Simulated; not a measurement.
# Effective band structure of Sc2BC2 with N on a C site, part 2 of 2

Wanted: the spectral function A(k,E) of Sc2BC2 with N on a C site along the parent's path.

DFT, PBE, plane-wave PAW, default files, scalar-relativistic.

So far: The host crystal; Relaxing the atoms; Unfolding onto the small cell.

## 4. Unfolding onto the small cell (continued)

Maxima picked by a test of local sharpness, so broad peaks and shoulders can be missing; peaks within 0.45 eV of a curve's cut are left out. Valence peaks, by row:

| photon energy (eV) | binding energy (eV) | height (% of the maximum within 13 eV) | main shell | its share (%) |
| --- | --- | --- | --- | --- |
| 21.2 | 10.7 | 14.87 | B 2p | 48.46 |
| 21.2 | 3.25 | 100 | C 2p | 64.5 |
| 21.2 | 2.15 | 83.13 | C 2p | 70.41 |
| 21.2 | 0.35 | 49.52 | Sc 3d | 51.99 |
| 100 | 27.6 | 154.8 | Sc 3p | 98.52 |
| 100 | 16.05 | 15.5 | N 2s | 63.99 |
| 100 | 11.65 | 54.03 | C 2s | 61.8 |
| 100 | 4.85 | 73.95 | Sc 3d | 37.77 |
| 100 | 3.2 | 100 | Sc 3d | 50.54 |
| 100 | 2.1 | 89.03 | Sc 3d | 58.14 |
| 100 | 0.35 | 91.61 | Sc 3d | 86.57 |
| 600 | 27.6 | 1471 | Sc 3p | 99.83 |
| 600 | 16.1 | 48.05 | N 2s | 57.21 |
| 600 | 11.65 | 100 | C 2s | 69.69 |
| 600 | 6.5 | 28.15 | N 2s | 19.1 |
| 600 | 4.95 | 57.91 | C 2s | 34.09 |
| 600 | 3.35 | 54.83 | Sc 3d | 42.55 |
| 600 | 2.1 | 42.6 | Sc 3d | 58.46 |
| 600 | 0.35 | 46.53 | Sc 3d | 82.02 |
| 1487 | 27.6 | 1482 | Sc 3p | 99.83 |
| 1487 | 16.1 | 50.65 | N 2s | 59.16 |
| 1487 | 11.65 | 100 | C 2s | 70.24 |
| 1487 | 6.5 | 25.22 | N 2s | 23.24 |
| 1487 | 5 | 48.83 | C 2s | 40.62 |
| 1487 | 0.35 | 20.07 | Sc 3d | 64.8 |
| 9252 | 27.6 | 659.6 | Sc 3p | 99.45 |
| 9252 | 16.05 | 44.84 | N 2s | 68.68 |
| 9252 | 11.7 | 100 | C 2s | 63.5 |
| 9252 | 5 | 59.43 | Sc 4s | 55.93 |
| 9252 | 0.25 | 6.944 | Sc 4s | 41.1 |

The intensity has structure finer than the step of the table below, so its rows give means over 2 eV, whole bins alone (the curve runs from -29.8 to 1.38 eV). Peaks (eV: height): Sc L-alpha -2.0: 66.0, -0.3: 99.9; C K -3.2: 99.9; C K, E along x -2.0: 131; C K, E along y -2.0: 131; C K, E along z -3.4: 139.

Shapes are the site's partial DOS without matrix elements, which overweights lines from ligand s bands. Table of intensity by emission energy less the core level's binding energy, zero at the Fermi level; means over each step; 7 of 13 lines; values in % of the unpolarised maximum:

```csv
emission energy less the core level's binding energy (eV),Sc L-alpha,C K,"C K, E along x","C K, E along y","C K, E along z",N K,"N K, E along x"
-28,0.657,1.50,1.57,1.57,1.36,0.970,0.990
-26,0.375,0.786,0.834,0.834,0.690,0.465,0.474
-24,0.172,0.250,0.246,0.246,0.259,0.216,0.192
-22,0.159,0.160,0.140,0.140,0.201,0.199,0.150
-20,0.209,0.153,0.116,0.116,0.225,0.260,0.159
-18,0.428,0.193,0.123,0.123,0.333,0.572,0.194
-16,1.23,0.334,0.160,0.160,0.683,1.87,0.262
-14,1.30,0.733,0.219,0.219,1.76,0.834,0.398
-12,7.28,3.73,0.497,0.497,10.2,1.47,0.780
-10,5.16,1.68,0.588,0.588,3.86,2.15,1.34
-8,2.55,2.00,1.31,1.31,3.39,13.1,4.42
-6,17.4,22.8,13.2,13.2,42.0,85.0,69.6
-4,45.4,74.4,57.0,57.0,109,65.9,84.6
-2,55.0,73.5,99.2,99.2,22.0,24.4,34.5
0,44.0,13.5,18.9,18.9,2.65,5.74,7.76
```

Window up to 3.4 eV. Shell moments, by row:

```csv
element,shell,occupied states an atom,centre of occupied part (eV),rms width of occupied part (eV),centre up to the window's top (eV),rms width up to the window's top (eV)
B,2s,0.7417,-10.18,3.947,-9.655,4.594
B,2p,2.49,-6.051,4.568,-4.963,5.009
C,2s,1.199,-10.25,3.581,-9.856,4.155
C,2p,3.49,-3.856,3.695,-3.262,3.929
N,2s,1.394,-14.87,3.662,-14.02,5.186
N,2p,4.217,-5.278,3.014,-4.691,3.527
Sc,4s,0.377,-8.402,5.497,-6.251,6.469
Sc,3p,5.877,-27.58,0.2013,-27.58,0.2013
Sc,4p*,0.163,-4.98,4.089,-2.47,4.699
Sc,3d,1.787,-3.507,3.746,0.07313,3.638
```

Recipe: projected DOS times atomic cross section and asymmetry factor (linear light, 0° from the polarisation), occupied states only, Fermi edge at 77 K, a Lorentzian width of 0.1 eV growing by 0.08 eV per eV of binding energy, and a resolution of 0.45 eV. Curves are cut 10 eV under the photon energy, above any shell that the free atom's threshold puts out of reach, or at the lower edge of the window: 11.2 eV at 21.2 eV, 29.9 eV at 100 eV, 29.9 eV at 600 eV, 29.9 eV at 1486.7 eV and 29.9 eV at 9251.7 eV. A star in tables and legends marks shells that hold the states left over by the projection (0.4 % of the filled ones), a stand-in for orbitals that the files don't project on. Matrix elements of the solid and inelastic losses aren't modelled, nor non-dipole terms, which matter above 3 keV.

Share of each shell in the spectrum's area (%), by photon energy:

```csv
shell,21.2 eV,100 eV,600 eV,1486.7 eV,9251.7 eV
B 2s,0.8,2.5,0.9,0.8,1.3
B 2p,13.0,1.5,0.1,0.0,0.0
C 2s,2.9,10.9,5.0,5.1,9.2
C 2p,54.1,11.4,0.6,0.2,0.0
N 2s,0.0,2.3,1.4,1.5,3.1
N 2p,9.7,4.2,0.3,0.1,0.0
Sc 4s,0.2,0.5,0.6,1.2,7.2
Sc 3p,0.0,41.9,88.5,90.0,78.9
Sc 3d,19.2,24.7,2.6,0.9,0.1
```

Cross sections used, in Mb an electron:

```csv
shell,21.2 eV,100 eV,600 eV,1486.7 eV,9251.7 eV
B 2s,0.80,0.12,0.0018,1.4e-4,5.0e-7
B 2p,1.6,0.027,7.6e-5,2.4e-6,1.4e-9
C 2s,0.58,0.18,0.0035,3.1e-4,1.3e-6
C 2p,2.7,0.079,2.7e-4,9.8e-6,6.5e-9
N 2s,-,0.23,0.0060,5.8e-4,2.6e-6
N 2p,3.1,0.17,6.8e-4,2.8e-5,2.1e-8
Sc 4s,0.085,0.021,0.0012,2.0e-4,2.8e-6
Sc 3p,-,0.22,0.015,0.0015,4.4e-6
Sc 3d,3.1,0.33,0.0016,5.7e-5,2.4e-8
```

The largest force component on a free atom is 0.020 eV/Å, so the atoms are at rest for these settings too. The starting moments died away, so the state found is non-magnetic, though the electron count is odd, and a semilocal functional can miss a localised moment. At the Fermi level the DOS is 6.95 states/eV a cell, and on the broadened curves Sc 3d holds 66 % of the total there.

## 5. Outcome

```json
{
  "least gap of the main run, on its meshes and path": "under 0.05 eV or none",
  "weight of the stored levels near the edges (6 eV each way at most) held by levels of under half a state": "29 %, in 18.1 levels a point",
  "strongest listed peak within 13 eV of the zero, at 1486.7 eV": "11.7 eV binding, mostly C 2s",
  "strongest listed peak within 13 eV of the zero, at 21.2 eV": "3.2 eV binding, mostly C 2p",
  "Sc 3d centre of the filled part": "-3.51 eV (1.8 states an atom)"
}
```

In Sc2BC2 with N on a C site, 42 % of the unfolded weight of the stored levels near the edges (6 eV each way at most) lies in levels of weight 0.8 or more, which follow one band of the small cell, and 29 % in levels under 0.5 (counting the strongest levels, 40 or so a point); close or degenerate levels can share a band's weight without a visible splitting, and the cell has no clear gap on its mesh. At 21.2 eV the valence spectrum has its highest listed peaks within 10.8 eV at 0.3 eV (Sc 3d), 2.1 eV (C 2p) and 3.2 eV (C 2p). At 1486.7 eV the valence spectrum has its highest listed peaks within 13 eV at 5.0 eV (mixed, C 2s leading), 6.5 eV (mixed, N 2s leading) and 11.7 eV (C 2s), and the deeper Sc 3p line at 27.6 eV is higher still (without the spin–orbit splitting that a measurement shows). The shell named is the one with most of the intensity, cross sections included, not always the one with most states there. Point labels of the unfolded spectra are those of the small cell's ideal zone; band tables of other cells use their own zones, and a strained cell shifts the points a little. One cell of 20 atoms and one direction of each star were sampled; over many such cells the split levels would merge into broadened bands.

Run times and hardware (cutoff 420 eV), all on 2 threads of Arm Neoverse V1, shared host:

| run | level | formula | atoms | k-mesh | wall time |
| --- | --- | --- | --- | --- | --- |
| SCF | PBE | Sc2BC2 | 5 | 10×10×10 | 3.7 s |
| relaxation of atoms | PBE, spin-polarised | Sc8B4C7N | 20 | 8×8×8 | 13 min |
| SCF, states at listed k-points and DOS | PBE, spin-polarised | Sc8B4C7N | 20 | 8×8×8 | 10 min |

[Logs are printed without paths, hosts, clocks, repeated set-up lines and the standing remarks that a program may print on its own settings, such as how far it seeks lower states.]

[Hosts, paths, dates, database ids (printed as entryN), source tags and the programs' standing remarks are cut or masked in the printed files.]

[Maps of the electrostatic potential energy from the program leave out the sawtooth potential of an applied field or a dipole correction, so their vacuum need not be flat; work functions include it.]
